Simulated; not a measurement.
**The antisite Ta_Li in LiTaF6 (R-3) at charge +4**

Aim: the structure, spin and electronic states of Ta_Li in LiTaF6 (R-3) with charge +4. The model is a cell of 64 host atoms with 1 Li taken out and 1 Ta put in.

Main program and level: unnamed code; plane-wave PAW DFT, PBEsol; relaxation and single points of a defect supercell at fixed charge in a uniform background.

### Step 1. The structure

The cell holds 64 atoms: 7 Li, 9 Ta and 48 F. Its edges and angles: a = 11.134 Å, b = 11.134 Å, c = 11.134 Å, α = 60.0°, β = 60.0°, γ = 60.0°. It derives from LiTaF6 (space group R-3). Nearest the centre at fractional (0.250, 0.750, 0.750): Ta25 at 0.00 Å, F29 at 2.03 Å, F30 at 2.03 Å, F27 at 2.03 Å, F31 at 2.03 Å, F32 at 2.03 Å, F28 at 2.03 Å, Ta2 at 3.94 Å. The cell carries charge +4.

Coordinates:

```xyz
64
Lattice="5.5634 3.2120 9.0934 -5.5634 3.2120 9.0934 0.0000 -6.4240 9.0934" Properties=species:S:1:pos:R:3 pbc="T T T"
Li    0.0000    0.0000    6.8200
Ta    0.0000    0.0000    0.0000
F     1.4170   -0.8578    7.9924
F    -1.4514   -0.7983    7.9924
F     0.0343    1.6561    7.9924
F    -1.4170    0.8578    5.6477
F     1.4514    0.7983    5.6477
F    -0.0343   -1.6561    5.6477
Li    0.0000   -3.2120   11.3667
Ta    0.0000   -3.2120    4.5467
F     1.4170   -4.0698   12.5391
F    -1.4514   -4.0103   12.5391
F     0.0343   -1.5559   12.5391
F    -1.4170   -2.3542   10.1944
F     1.4514   -2.4137   10.1944
F    -0.0343   -4.8681   10.1944
Li   -2.7817    1.6060   11.3667
Ta   -2.7817    1.6060    4.5467
F    -1.3646    0.7482   12.5391
F    -4.2331    0.8077   12.5391
F    -2.7474    3.2621   12.5391
F    -4.1987    2.4638   10.1944
F    -1.3303    2.4043   10.1944
F    -2.8160   -0.0501   10.1944
Ta   -2.7817   -1.6060   15.9134
Ta   -2.7817   -1.6060    9.0934
F    -1.3646   -2.4638   17.0858
F    -4.2331   -2.4043   17.0858
F    -2.7474    0.0501   17.0858
F    -4.1987   -0.7482   14.7411
F    -1.3303   -0.8077   14.7411
F    -2.8160   -3.2621   14.7411
Li    2.7817    1.6060   11.3667
Ta    2.7817    1.6060    4.5467
F     4.1987    0.7482   12.5391
F     1.3303    0.8077   12.5391
F     2.8160    3.2621   12.5391
F     1.3646    2.4638   10.1944
F     4.2331    2.4043   10.1944
F     2.7474   -0.0501   10.1944
Li    2.7817   -1.6060   15.9134
Ta    2.7817   -1.6060    9.0934
F     4.1987   -2.4638   17.0858
F     1.3303   -2.4043   17.0858
F     2.8160    0.0501   17.0858
F     1.3646   -0.7482   14.7411
F     4.2331   -0.8077   14.7411
F     2.7474   -3.2621   14.7411
Li    0.0000    3.2120   15.9134
Ta    0.0000    3.2120    9.0934
F     1.4170    2.3542   17.0858
F    -1.4514    2.4137   17.0858
F     0.0343    4.8681   17.0858
F    -1.4170    4.0698   14.7411
F     1.4514    4.0103   14.7411
F    -0.0343    1.5559   14.7411
Li    0.0000    0.0000   20.4601
Ta    0.0000    0.0000   13.6401
F     1.4170   -0.8578   21.6325
F    -1.4514   -0.7983   21.6325
F     0.0343    1.6561   21.6325
F    -1.4170    0.8578   19.2878
F     1.4514    0.7983   19.2878
F    -0.0343   -1.6561   19.2878
```

Known beforehand: the electronic dielectric constant, 2.05, and the static one, 6.02, from a response run on this crystal (DFPT, PBEsol) at that run's own cell.

The cell's shortest repeat is 11.1 Å.

The run is spin-polarised, with the moment locked to 2 μB.

### Step 2. Relaxing the atoms, PBEsol

Each atom starts 0.05 Å or so off its site in a random direction: a symmetric start keeps its symmetry, and would miss off-centre moves and Jahn–Teller distortions. Forces are taken at one point at (¼, ¼, ¼). The cell holds 4 electrons fewer than the neutral one, with a uniform background that keeps it neutral on the whole. The moment is locked at 2 μB to get this spin state; other moments, where tried, are runs of their own.

A first try with fixed occupations did not converge (60 cycles in all, 1.8 min). This run has a Fermi–Dirac width of 0.01 eV.

File qp4_M2.relax_smeared/input.yaml:

```yaml
crystal:
  lattice:
    - [2.78168827, 1.60600849, 4.54669974]
    - [-2.78168827, 1.60600849, 4.54669974]
    - [0.0, -3.21201693, 4.54669976]
  atoms:
    - { symbol: Li, position: [0.5, 0.5, 0.5] }
    - { symbol: Ta, position: [0.0, 0.0, 0.0] }
    - { symbol: F, position: [0.75164152, 0.24222291, 0.76398235] }
    - { symbol: F, position: [0.24222291, 0.76398235, 0.75164152] }
    - { symbol: F, position: [0.76398235, 0.75164152, 0.24222291] }
    - { symbol: F, position: [0.24835848, 0.75777709, 0.23601765] }
    - { symbol: F, position: [0.75777709, 0.23601765, 0.24835848] }
    - { symbol: F, position: [0.23601765, 0.24835848, 0.75777709] }
  supercell: [2, 2, 2]
  defects: [{ substitution: { at: 24, symbol: Ta } }]
total_charge: 4
basis:
  ecutwfc: 420
  xc_grid: 2
hamiltonian:
  xc: pbesol
kpoints:
  mp_grid: { grid: [1, 1, 1], shift: [0.25, 0.25, 0.25] }
magnetization:
  spin_polarized: true
  initial_magnetization: 2
  spin_locking: { lock_magnetization: hard }
scf:
  occupations: { method: fermi_dirac, width: 0.01 }
  max_iter: 60
output:
  forces: true
  charged_corrections: { epsilon: 2.05, static_epsilon: 6.02 }
relax:
  f_tol: 0.02
  max_steps: 80
  random_displacement: { amplitude: 0.05, seed: 2266 }
checkpoint:
  write: "../qp4_M2.relax_smeared.run"
  compress: false
  write_wavefunctions: true
  write_every: 100000
```

Run with:

```bash
> dft run input.yaml --threads 4 --pin off --max-ram 7536MiB --backend cpu --events-out ev --progress --plain --runs-dir out
```

Numbers of over 12 decimals in the logs are rounded to 6 here.

What it wrote:

```text
[... repeated set-up lines and file paths are left out, and long positions are rounded to six places ...]
Engine: dft, aarch64-unknown-linux-gnu
Pseudopotentials: kind: paw
Pseudopotential: Li, paw, valence charge 3, recommended cutoff 420 eV (normal), Li.paw
Pseudopotential: Ta, paw, valence charge 13, recommended cutoff 420 eV (normal), Ta.paw
Pseudopotential: F, paw, valence charge 7, recommended cutoff 420 eV (normal), F.paw
Functional definition: PBEsol
  exchange = pbesol_x
  correlation = pbesol_c
Crystal: 64 atoms, lattice volume = 974.976 Å³
Basis set: ecut = 420 eV, 19063 PW (Γ), exchange–correlation on 150×150×150 points (8 copies of the dense FFT grid, shifted against one another)
Bands: 300, of which v1, the nominal top of the filled ones, is band 235 counted from 1 (234 counted from 0)
Symmetry: 1 space group operations
k-points: 1
Non-local potential: Li, projectors of the file, l = 0: 3, l = 1: 2, l = 2: 1
Non-local potential: Ta, projectors of the file, l = 0: 3, l = 1: 2, l = 2: 2, l = 3: 1
Non-local potential: F, projectors of the file, l = 0: 2, l = 1: 2, l = 2: 1
PAW form: soft (Blöchl's): semilocal exchange-correlation on the pseudo side does not see the compensation charge
PAW frozen core: Ta, regenerated for the run's functional, and the local potential with it (the file was generated under x = pbe(κ = 0.804, μ = 0.219515), c = pbe(β = 0.066725))
PAW frozen core: F, regenerated for the run's functional, and the local potential with it (the file was generated under x = pbe(κ = 0.804, μ = 0.219515), c = pbe(β = 0.066725))
PAW one-centre angular grid: Li, 110 points (default); XC on 64 Gauss nodes
PAW one-centre angular grid: Ta, 590 points (default); XC on 64 Gauss nodes
PAW one-centre angular grid: F, 110 points (default); XC on 64 Gauss nodes
Initial density: superposition of atomic densities (chi_scale 0.1, normalization cell, long waves kept (reshape's long-wave potential 0.64 eV rms))
Starting moments: Σ|m| = 2 μB on 64 of 64 sites
Initial wavefunctions: pseudopotential atomic-orbital guess
Functional: x = pbesol(κ = 0.804, μ = 0.123457), c = pbesol(β = 0.046)
SCF iter   1: F=—  HF=-128165.337247 eV  |F-HF|=—  |Δ(HF+E_count)|=         —  Δρ=3.91e-2 (↑3.91e-2 ↓3.82e-2)  dr2=9.03e1  dr2_m=1.87e-1  M=2.000 μB ∫|m|=2.064 μB  β_m=0.30  ethr=3.10e-3  ⟨swp⟩=6.0  Hψ=2032  notcnv=0  defer=90
preconditioner: auto → none  [metal: Δε(μ)=0.004 eV  Ē_g=13.636 eV  σ=0.010 eV  W_gap=0.09  n_scr=258 (ndim 8)  ℏωp=23.1 eV  f_vac=0.202  D(μ)=116.55/eV (n_scr^D=1638)  sad-step TF]
SCF iter   2: F=—  HF=-128161.261334 eV  |F-HF|=—  |Δ(HF+E_count)|=    4.08e0  Δρ=2.47e-2 (↑2.47e-2 ↓2.37e-2)  dr2=4.10e1  dr2_m=1.26e-1  M=2.000 μB ∫|m|=2.077 μB  β_m=0.55  ethr=3.10e-3  ⟨swp⟩=3.0  Hψ=1001  notcnv=0  defer=112
SCF iter   3: F=—  HF=-128172.033708 eV  |F-HF|=—  |Δ(HF+E_count)|=    1.08e1  Δρ=5.75e-3 (↑5.75e-3 ↓5.54e-3)  dr2=1.09e0  dr2_m=1.84e-2  M=2.000 μB ∫|m|=2.174 μB  β_m=0.54  ethr=3.10e-3  ⟨swp⟩=4.0  Hψ=1145  notcnv=0  defer=113
SCF iter   4: F=—  HF=-128174.951034 eV  |F-HF|=—  |Δ(HF+E_count)|=    2.92e0  Δρ=3.95e-3 (↑2.78e-3 ↓3.95e-3)  dr2=5.62e-1  dr2_m=1.38e-2  M=2.000 μB ∫|m|=2.136 μB  β_m=0.66  ethr=2.32e-4  ⟨swp⟩=4.5  Hψ=1029  notcnv=0  defer=118
SCF iter   5: F=—  HF=-128176.697482 eV  |F-HF|=—  |Δ(HF+E_count)|=    1.75e0  Δρ=7.12e-3 (↑2.64e-3 ↓7.12e-3)  dr2=1.15e0  dr2_m=7.24e-2  M=2.000 μB ∫|m|=2.154 μB  β_m=0.49  ethr=1.20e-4  ⟨swp⟩=3.5  Hψ=1106  notcnv=0  defer=118
SCF iter   6: F=—  HF=-128176.865211 eV  |F-HF|=—  |Δ(HF+E_count)|=   1.68e-1  Δρ=1.86e-3 (↑1.26e-3 ↓1.86e-3)  dr2=8.42e-2  dr2_m=5.59e-3  M=2.000 μB ∫|m|=2.143 μB  β_m=0.50  ethr=1.20e-4  ⟨swp⟩=2.5  Hψ=1022  notcnv=0  defer=117
SCF iter   7: F=—  HF=-128176.939950 eV  |F-HF|=—  |Δ(HF+E_count)|=         —  Δρ=1.05e-3 (↑8.48e-4 ↓1.05e-3)  dr2=1.97e-2  dr2_m=2.42e-3  M=2.000 μB ∫|m|=2.152 μB  β_m=0.50  ethr=1.79e-5  ⟨swp⟩=3.0  Hψ=924  notcnv=0  defer=117
SCF iter   8: F=—  HF=-128176.947725 eV  |F-HF|=—  |Δ(HF+E_count)|=   7.77e-3  Δρ=9.11e-4 (↑6.67e-4 ↓9.11e-4)  dr2=1.45e-2  dr2_m=2.42e-3  M=2.000 μB ∫|m|=2.156 μB  β_m=0.42  ethr=4.19e-6  ⟨swp⟩=3.0  Hψ=1032  notcnv=0  defer=117
SCF iter   9: F=—  HF=-128176.948448 eV  |F-HF|=—  |Δ(HF+E_count)|=   7.23e-4  Δρ=6.39e-4 (↑6.39e-4 ↓2.02e-4)  dr2=2.03e-3  dr2_m=1.08e-3  M=2.000 μB ∫|m|=2.155 μB  β_m=0.60  ethr=3.08e-6  ⟨swp⟩=2.0  Hψ=961  notcnv=0  defer=117
SCF iter  10: F=—  HF=-128176.950170 eV  |F-HF|=—  |Δ(HF+E_count)|=   1.72e-3  Δρ=7.17e-4 (↑7.17e-4 ↓2.64e-4)  dr2=2.98e-3  dr2_m=1.38e-3  M=2.000 μB ∫|m|=2.157 μB  β_m=0.65  ethr=4.32e-7  ⟨swp⟩=2.0  Hψ=1125  notcnv=0  defer=117
SCF iter  11: F=—  HF=-128176.951802 eV  |F-HF|=—  |Δ(HF+E_count)|=   1.63e-3  Δρ=7.36e-4 (↑7.36e-4 ↓1.77e-4)  dr2=2.41e-3  dr2_m=1.42e-3  M=2.000 μB ∫|m|=2.157 μB  β_m=0.34  ethr=4.32e-7  ⟨swp⟩=2.0  Hψ=1081  notcnv=0  defer=117
SCF iter  12: F=-128176.956066 eV  HF=-128176.954211 eV  |F-HF|=1.85e-3  |Δ(HF+E_count)|=   2.41e-3  Δρ=7.91e-4 (↑7.91e-4 ↓1.34e-4)  dr2=2.51e-3  dr2_m=1.62e-3  M=2.000 μB ∫|m|=2.158 μB  β_m=0.50  ethr=4.32e-7  ⟨swp⟩=2.5  Hψ=1303  notcnv=0  defer=117
SCF iter  13: F=-128176.960920 eV  HF=-128176.959376 eV  |F-HF|=1.54e-3  |Δ(HF+E_count)|=   5.17e-3  Δρ=6.63e-4 (↑6.63e-4 ↓1.17e-4)  dr2=1.57e-3  dr2_m=1.20e-3  M=2.000 μB ∫|m|=2.161 μB  β_m=0.39  ethr=4.32e-7  ⟨swp⟩=3.0  Hψ=1545  notcnv=0  defer=117
SCF iter  14: F=-128176.962074 eV  HF=-128176.962441 eV  |F-HF|=3.67e-4  |Δ(HF+E_count)|=   3.06e-3  Δρ=4.37e-4 (↑4.37e-4 ↓2.11e-4)  dr2=1.88e-3  dr2_m=3.84e-4  M=2.000 μB ∫|m|=2.160 μB  β_m=0.60  ethr=3.35e-7  ⟨swp⟩=3.0  Hψ=1562  notcnv=0  defer=117
SCF iter  15: F=-128176.962158 eV  HF=-128176.960421 eV  |F-HF|=1.74e-3  |Δ(HF+E_count)|=   2.02e-3  Δρ=9.14e-4 (↑9.14e-4 ↓8.23e-5)  dr2=3.94e-3  dr2_m=1.87e-3  M=2.000 μB ∫|m|=2.160 μB  β_m=0.80  ethr=3.35e-7  ⟨swp⟩=2.0  Hψ=1080  notcnv=0  defer=117  recentre
SCF iter  16: F=-128176.961922 eV  HF=-128176.961200 eV  |F-HF|=7.22e-4  |Δ(HF+E_count)|=   7.79e-4  Δρ=6.36e-4 (↑6.36e-4 ↓1.40e-4)  dr2=2.10e-3  dr2_m=9.86e-4  M=2.000 μB ∫|m|=2.161 μB  β_m=0.61  ethr=3.35e-7  ⟨swp⟩=3.0  Hψ=1562  notcnv=0  defer=117
SCF iter  17: F=-128176.962061 eV  HF=-128176.960987 eV  |F-HF|=1.07e-3  |Δ(HF+E_count)|=   2.13e-4  Δρ=6.74e-4 (↑6.74e-4 ↓5.93e-5)  dr2=2.02e-3  dr2_m=1.06e-3  M=2.000 μB ∫|m|=2.161 μB  β_m=0.13  ethr=3.35e-7  ⟨swp⟩=1.5  Hψ=601  notcnv=0  defer=117
[...]
SCF iter   1: F=—  HF=-128182.083839 eV  |F-HF|=—  |Δ(HF+E_count)|=         —  Δρ=3.21e-4 (↑3.21e-4 ↓2.93e-4)  dr2=1.12e-3  dr2_m=3.83e-5  M=2.000 μB ∫|m|=2.181 μB  β_m=0.65  ethr=1.81e-6  ⟨swp⟩=6.0  Hψ=1535  notcnv=0  defer=98
SCF iter   2: F=—  HF=-128182.085251 eV  |F-HF|=—  |Δ(HF+E_count)|=   1.41e-3  Δρ=1.27e-4 (↑1.27e-4 ↓1.17e-4)  dr2=1.84e-4  dr2_m=9.00e-6  M=2.000 μB ∫|m|=2.181 μB  β_m=0.64  ethr=2.38e-7  ⟨swp⟩=1.5  Hψ=909  notcnv=0  defer=98
SCF iter   3: F=—  HF=-128182.085292 eV  |F-HF|=—  |Δ(HF+E_count)|=   4.08e-5  Δρ=3.37e-5 (↑3.16e-5 ↓3.37e-5)  dr2=2.38e-5  dr2_m=6.92e-7  M=2.000 μB ∫|m|=2.181 μB  β_m=0.63  ethr=3.91e-8  ⟨swp⟩=2.0  Hψ=917  notcnv=0  defer=98
SCF iter   4: F=—  HF=-128182.085294 eV  |F-HF|=—  |Δ(HF+E_count)|=   1.59e-6  Δρ=1.15e-5 (↑1.05e-5 ↓1.15e-5)  dr2=3.12e-6  dr2_m=1.94e-7  M=2.000 μB ∫|m|=2.181 μB  β_m=0.73  ethr=5.07e-9  ⟨swp⟩=2.0  Hψ=956  notcnv=0  defer=98
SCF iter   5: F=—  HF=-128182.085295 eV  |F-HF|=—  |Δ(HF+E_count)|=   1.15e-6  Δρ=6.89e-6 (↑4.48e-6 ↓6.89e-6)  dr2=7.53e-7  dr2_m=9.41e-8  M=2.000 μB ∫|m|=2.181 μB  β_m=0.76  ethr=6.63e-10  ⟨swp⟩=2.0  Hψ=970  notcnv=0  defer=98
SCF iter   6: F=—  HF=-128182.085295 eV  |F-HF|=—  |Δ(HF+E_count)|=   1.52e-7  Δρ=3.50e-6 (↑3.09e-6 ↓3.50e-6)  dr2=2.05e-7  dr2_m=2.35e-8  M=2.000 μB ∫|m|=2.181 μB  β_m=0.71  ethr=1.60e-10  ⟨swp⟩=2.0  Hψ=999  notcnv=0  defer=98
SCF iter   7: F=—  HF=-128182.085295 eV  |F-HF|=—  |Δ(HF+E_count)|=   4.91e-8  Δρ=1.66e-6 (↑1.66e-6 ↓1.57e-6)  dr2=3.44e-8  dr2_m=1.05e-8  M=2.000 μB ∫|m|=2.181 μB  β_m=0.85  ethr=4.35e-11  ⟨swp⟩=2.0  Hψ=1048  notcnv=0  defer=98
SCF iter   8: F=—  HF=-128182.085295 eV  |F-HF|=—  |Δ(HF+E_count)|=   2.74e-8  Δρ=1.27e-6 (↑1.21e-6 ↓1.27e-6)  dr2=3.07e-8  dr2_m=3.07e-9  M=2.000 μB ∫|m|=2.181 μB  β_m=0.75  ethr=7.32e-12  ⟨swp⟩=2.0  Hψ=1065  notcnv=0  defer=98
iter 9 did not close the SCF: its close was put off for a magnetic moment that had not settled (scf_convergence_deferred on its scf_iter line)
SCF iter   9: F=-128182.085295 eV  HF=-128182.085295 eV  |F-HF|=3.14e-9  |Δ(HF+E_count)|=   2.27e-9  Δρ=7.83e-7 (↑7.83e-7 ↓7.09e-7)  dr2=7.36e-9  dr2_m=2.42e-9  M=2.000 μB ∫|m|=2.181 μB  β_m=0.88  ethr=6.54e-12  ⟨swp⟩=1.0  Hψ=1673  notcnv=0
SCF iter  10: F=—  HF=-128182.085295 eV  |F-HF|=—  |Δ(HF+E_count)|=   3.90e-9  Δρ=3.46e-6 (↑2.87e-7 ↓3.46e-6)  dr2=1.04e-7  dr2_m=2.59e-8  M=2.000 μB ∫|m|=2.181 μB  β_m=0.94  ethr=1.57e-12  ⟨swp⟩=2.0  Hψ=1063  notcnv=0  defer=98
iter 11 did not close the SCF: its close was put off for a magnetic moment that had not settled (scf_convergence_deferred on its scf_iter line)
SCF iter  11: F=-128182.085295 eV  HF=-128182.085295 eV  |F-HF|=5.81e-9  |Δ(HF+E_count)|=   3.26e-9  Δρ=8.13e-7 (↑2.28e-7 ↓8.13e-7)  dr2=6.93e-9  dr2_m=1.43e-9  M=2.000 μB ∫|m|=2.181 μB  β_m=0.97  ethr=1.57e-12  ⟨swp⟩=1.0  Hψ=1479  notcnv=0
SCF iter  12: F=-128182.085295 eV  HF=-128182.085295 eV  |F-HF|=2.79e-9  |Δ(HF+E_count)|=  3.35e-10  Δρ=6.37e-7 (↑7.02e-8 ↓6.37e-7)  dr2=3.41e-9  dr2_m=9.36e-10  M=2.000 μB ∫|m|=2.181 μB  ethr=1.47e-12  ⟨swp⟩=1.0  Hψ=1208  notcnv=0
SCF 17 converged in 12 iterations: F = -128182.085295 eV  dr2 = 3.41e-9
relax step  17: F+E_penalty+E_count = -128182.08529519 eV  Δ(F+E_penalty+E_count) = -2.786e-4 eV  max|allowed force component| = 1.339e-2 eV/Å  Δτ_max = 0.0156 Å  (12 SCF iters, accepted)
NSCF: frozen V_eff on 1 k-points
the band table was solved once a step of the walk had ended and its energy, with any forces and stress, was formed, with the checks that follow a solve (2228 applications of the Hamiltonian). They found nothing against the state; [...]
SCF converged after 12 iterations
Stability checked in part: among states of this total moment the steps that led to this state did not find it unstable. No probe was made; neither looks for a lower state of another moment (fixed_total_moment; see scf.lower_state_search)
Magnetization: 2.0000 μB (236.0000 up, 234.0000 down)
Absolute magnetization: 2.1875 μB (∫|ρ↑−ρ↓|, with the PAW one-centre terms)
Spin contamination: 0.0020 ħ² per cell (⟨S²⟩ above its minimum at these occupations)
Per-site moments (μB) at R_I (Å): [(-0.000191058, 0.835261), (0.00749284, 0.767932), (0.0043614, 0.777032), [... 61 left out ...]
Free energy (F): -128182.085295 eV
Harris-Foulkes:  -128182.085295 eV  (|F-HF|=2.79e-9)
Internal energy: -128182.067754 eV  (E = F + TS)
E sigma→0 (E₀):  -128182.076525 eV
Entropy (-TS):   -0.017541 eV (-0.274 meV/atom)
Fermi energy:    1.866062 (↑ 4.297279, ↓ -0.436005) eV
--- Per-component energies (eV) ---
  E_band       = -6243.837679
  E_kinetic    = 13214.220744
  E_local      = -48428.335870  (includes V_loc(G=0)·N_el)
  E_nonlocal   = 3452.781441
  E_hartree    = 18243.396007
  E_xc         = -5729.927131
  E_vxc        = -6702.152385  (∫ρ·V_xc dr)
  E_paw        = -83877.582982  (= ΣΔE_a)
  E_vpaw       = -4267.243209  (= ΣTr[D̂ρ^β])
  E_aug_tail   = 0.099635  (compensation charges beyond the density's cutoff)
  E_ewald      = -25060.679665
  E_core_change = 3.960065  (= ΣΔE_core)
  E_smearing   = -0.017541  (= −TS)
  E_closure    = -0.000000  (closes the sum)
  E_deformation_potential = 40.686009  (in the stress; not in F)
  Σ components = -128182.085295   (vs F -128182.085295, Δ=0.00e0)
--- Forces (eV/Å), atoms counted from 1 ---
  atom   1  Li     0.00010621    -0.00011474    -0.00032235
  atom   2  Ta     0.00514463     0.00349182    -0.00497233
  [... 22 atoms left out ...]
  atom  25  Ta     0.00172085    -0.00033046    -0.01188684
  [... 1 atom left out ...]
  atom  27  F      0.00100938     0.00278081    -0.00006035
  atom  28  F     -0.00465039    -0.00223062     0.00898486
  atom  29  F     -0.00309990     0.00945429     0.00545855
  atom  30  F     -0.00041154    -0.00247102     0.00070084
  atom  31  F      0.00141545     0.00065750    -0.00231101
  atom  32  F      0.00037489    -0.00296813     0.00033714
  [... 9 atoms left out ...]
  atom  42  Ta     0.00558005    -0.00823831    -0.01171191
  [... 7 atoms left out ...]
  atom  50  Ta    -0.00906158     0.00704899    -0.00257313
  [... 14 atoms left out ...]
  max |Σ_I F_I| component: 1.58e-6 eV/Å
--- Charged-cell corrections in eV (Makov–Payne, q = +4.000 e, ε = 6.020) ---
  F (periodic)     = -128182.085295  (uncorrected; the corrections below are reported, never added to it)
  E_corr1          = +5.573828  (monopole, q²α_M/2εL)
  F Makov-Payne    = -128176.511467  (F + E_corr1; no measured alignment; for a localised charge, not one spread in a band: unchecked)
  no potential alignment in this run, which stands beside a crystal: run the host's input off dft write-host-input, and read the two finished runs by dft place-levels (neither reads a slab, a wire or a sheet, whose cell leaves a vacuum)
--- Band table (eV) ---
  k-point 0 ↑: bands = ["-67.0730", "-67.0289", "-67.0275", "-66.8746", [... 292 left out ...] "11.8837", "11.9068", "12.0916", "12.7224"]
  k-point 0 ↓: bands = ["-67.0293", "-67.0279", "-66.8661", "-66.8645", [... 292 left out ...] "11.9052", "11.9262", "12.1097", "12.7573"]
--- Relaxed structure (17 steps of the walk, 15 accepted, 0 SCFs on fresh bases) ---
  F+E_penalty+E_count = -128182.08529519 eV   max|allowed force component| = 1.339e-2 eV/Å
  atoms:
    - { symbol: Li, position: [0.249854, 0.250438, 0.249674] }
    - { symbol: Ta, position: [-0.008752, 0.005843, 0.010493] }
    [... 22 atoms left out ...]
    - { symbol: Ta, position: [0.249911, 0.750461, 0.749701] }
    [... 1 atom left out ...]
    - { symbol: F, position: [0.380027, 0.642993, 0.872470] }
    - { symbol: F, position: [0.126298, 0.896293, 0.856694] }
    - { symbol: F, position: [0.372773, 0.870449, 0.605755] }
    - { symbol: F, position: [0.119629, 0.857834, 0.627068] }
    - { symbol: F, position: [0.373282, 0.604444, 0.642814] }
    - { symbol: F, position: [0.127080, 0.630255, 0.893587] }
    [... 9 atoms left out ...]
    - { symbol: Ta, position: [0.509428, 0.010425, 0.494468] }
    [... 7 atoms left out ...]
    - { symbol: Ta, position: [0.507409, 0.489771, 0.008393] }
    [... 14 atoms left out ...]
```

The job ended after 16 min (4 threads of Arm Neoverse V2, shared host; peak memory 3.2 GiB; 62 min of CPU time).

Step by step:

```csv
step,energy less that of the first step (eV),largest force component (eV/Å)
1,0.0000,6.6164
2,-4.3828,2.1762
3,-4.6542,0.8739
4,-4.9696,0.5663
5,-4.9372,0.4631
6,-5.0578,0.1719
7,-5.0744,0.2390
8,-5.0908,0.0955
9,-5.1026,0.0623
10,-5.0740,0.6455
11,-5.1129,0.0282
12,-5.1143,0.0309
13,-5.1168,0.0198
14,-5.1184,0.0199
15,-5.1201,0.0740
16,-5.1222,0.0235
17,-5.1225,0.0134
```

Relaxation steps 5, 10 were tried and not accepted.

The atoms that moved most (Å, from the sites as typed, ahead of the random displacement, the mean shift of all atoms taken out):

```csv
atom,dx,dy,dz,length
F40,0.014,-0.156,0.337,0.372
F37,-0.016,0.157,-0.336,0.371
F35,-0.144,0.192,0.203,0.314
F38,0.144,-0.192,-0.202,0.314
F59,0.040,0.245,0.190,0.312
F62,-0.040,-0.244,-0.191,0.312
F15,0.007,-0.201,-0.204,0.286
F12,-0.007,0.200,0.203,0.285
```

The largest force component ends at 0.0134 eV/Å, within the tolerance of 0.02 eV/Å. The energy fell by 5.12 eV, counted from the randomly displaced start.

Neighbours of Ta25 at the end:

```csv
atom,distance (Å)
F29,1.928
F32,1.929
F28,2.002
F27,2.002
F30,2.002
F31,2.003
Ta58,4.062
Ta2,4.063
Ta50,4.063
Ta10,4.063
F15,4.081
F12,4.084
Ta18,4.088
Ta42,4.089
F62,4.100
F59,4.102
```

[end of part 1 of 2]

[Logs are printed without paths, hosts, clocks, repeated set-up lines and the standing remarks that a program may print on its own settings, such as how far it seeks lower states.]

[Hosts, paths, dates, database ids (printed as entryN), source tags and the programs' standing remarks are cut or masked in the printed files.]

[A defect's name tells the site on which it was built; relaxed atoms can leave that site.]

[For some hosts the program warned that the k-mesh of the response run may be too coarse for force constants and the static dielectric constant; such warnings are not shown here.]
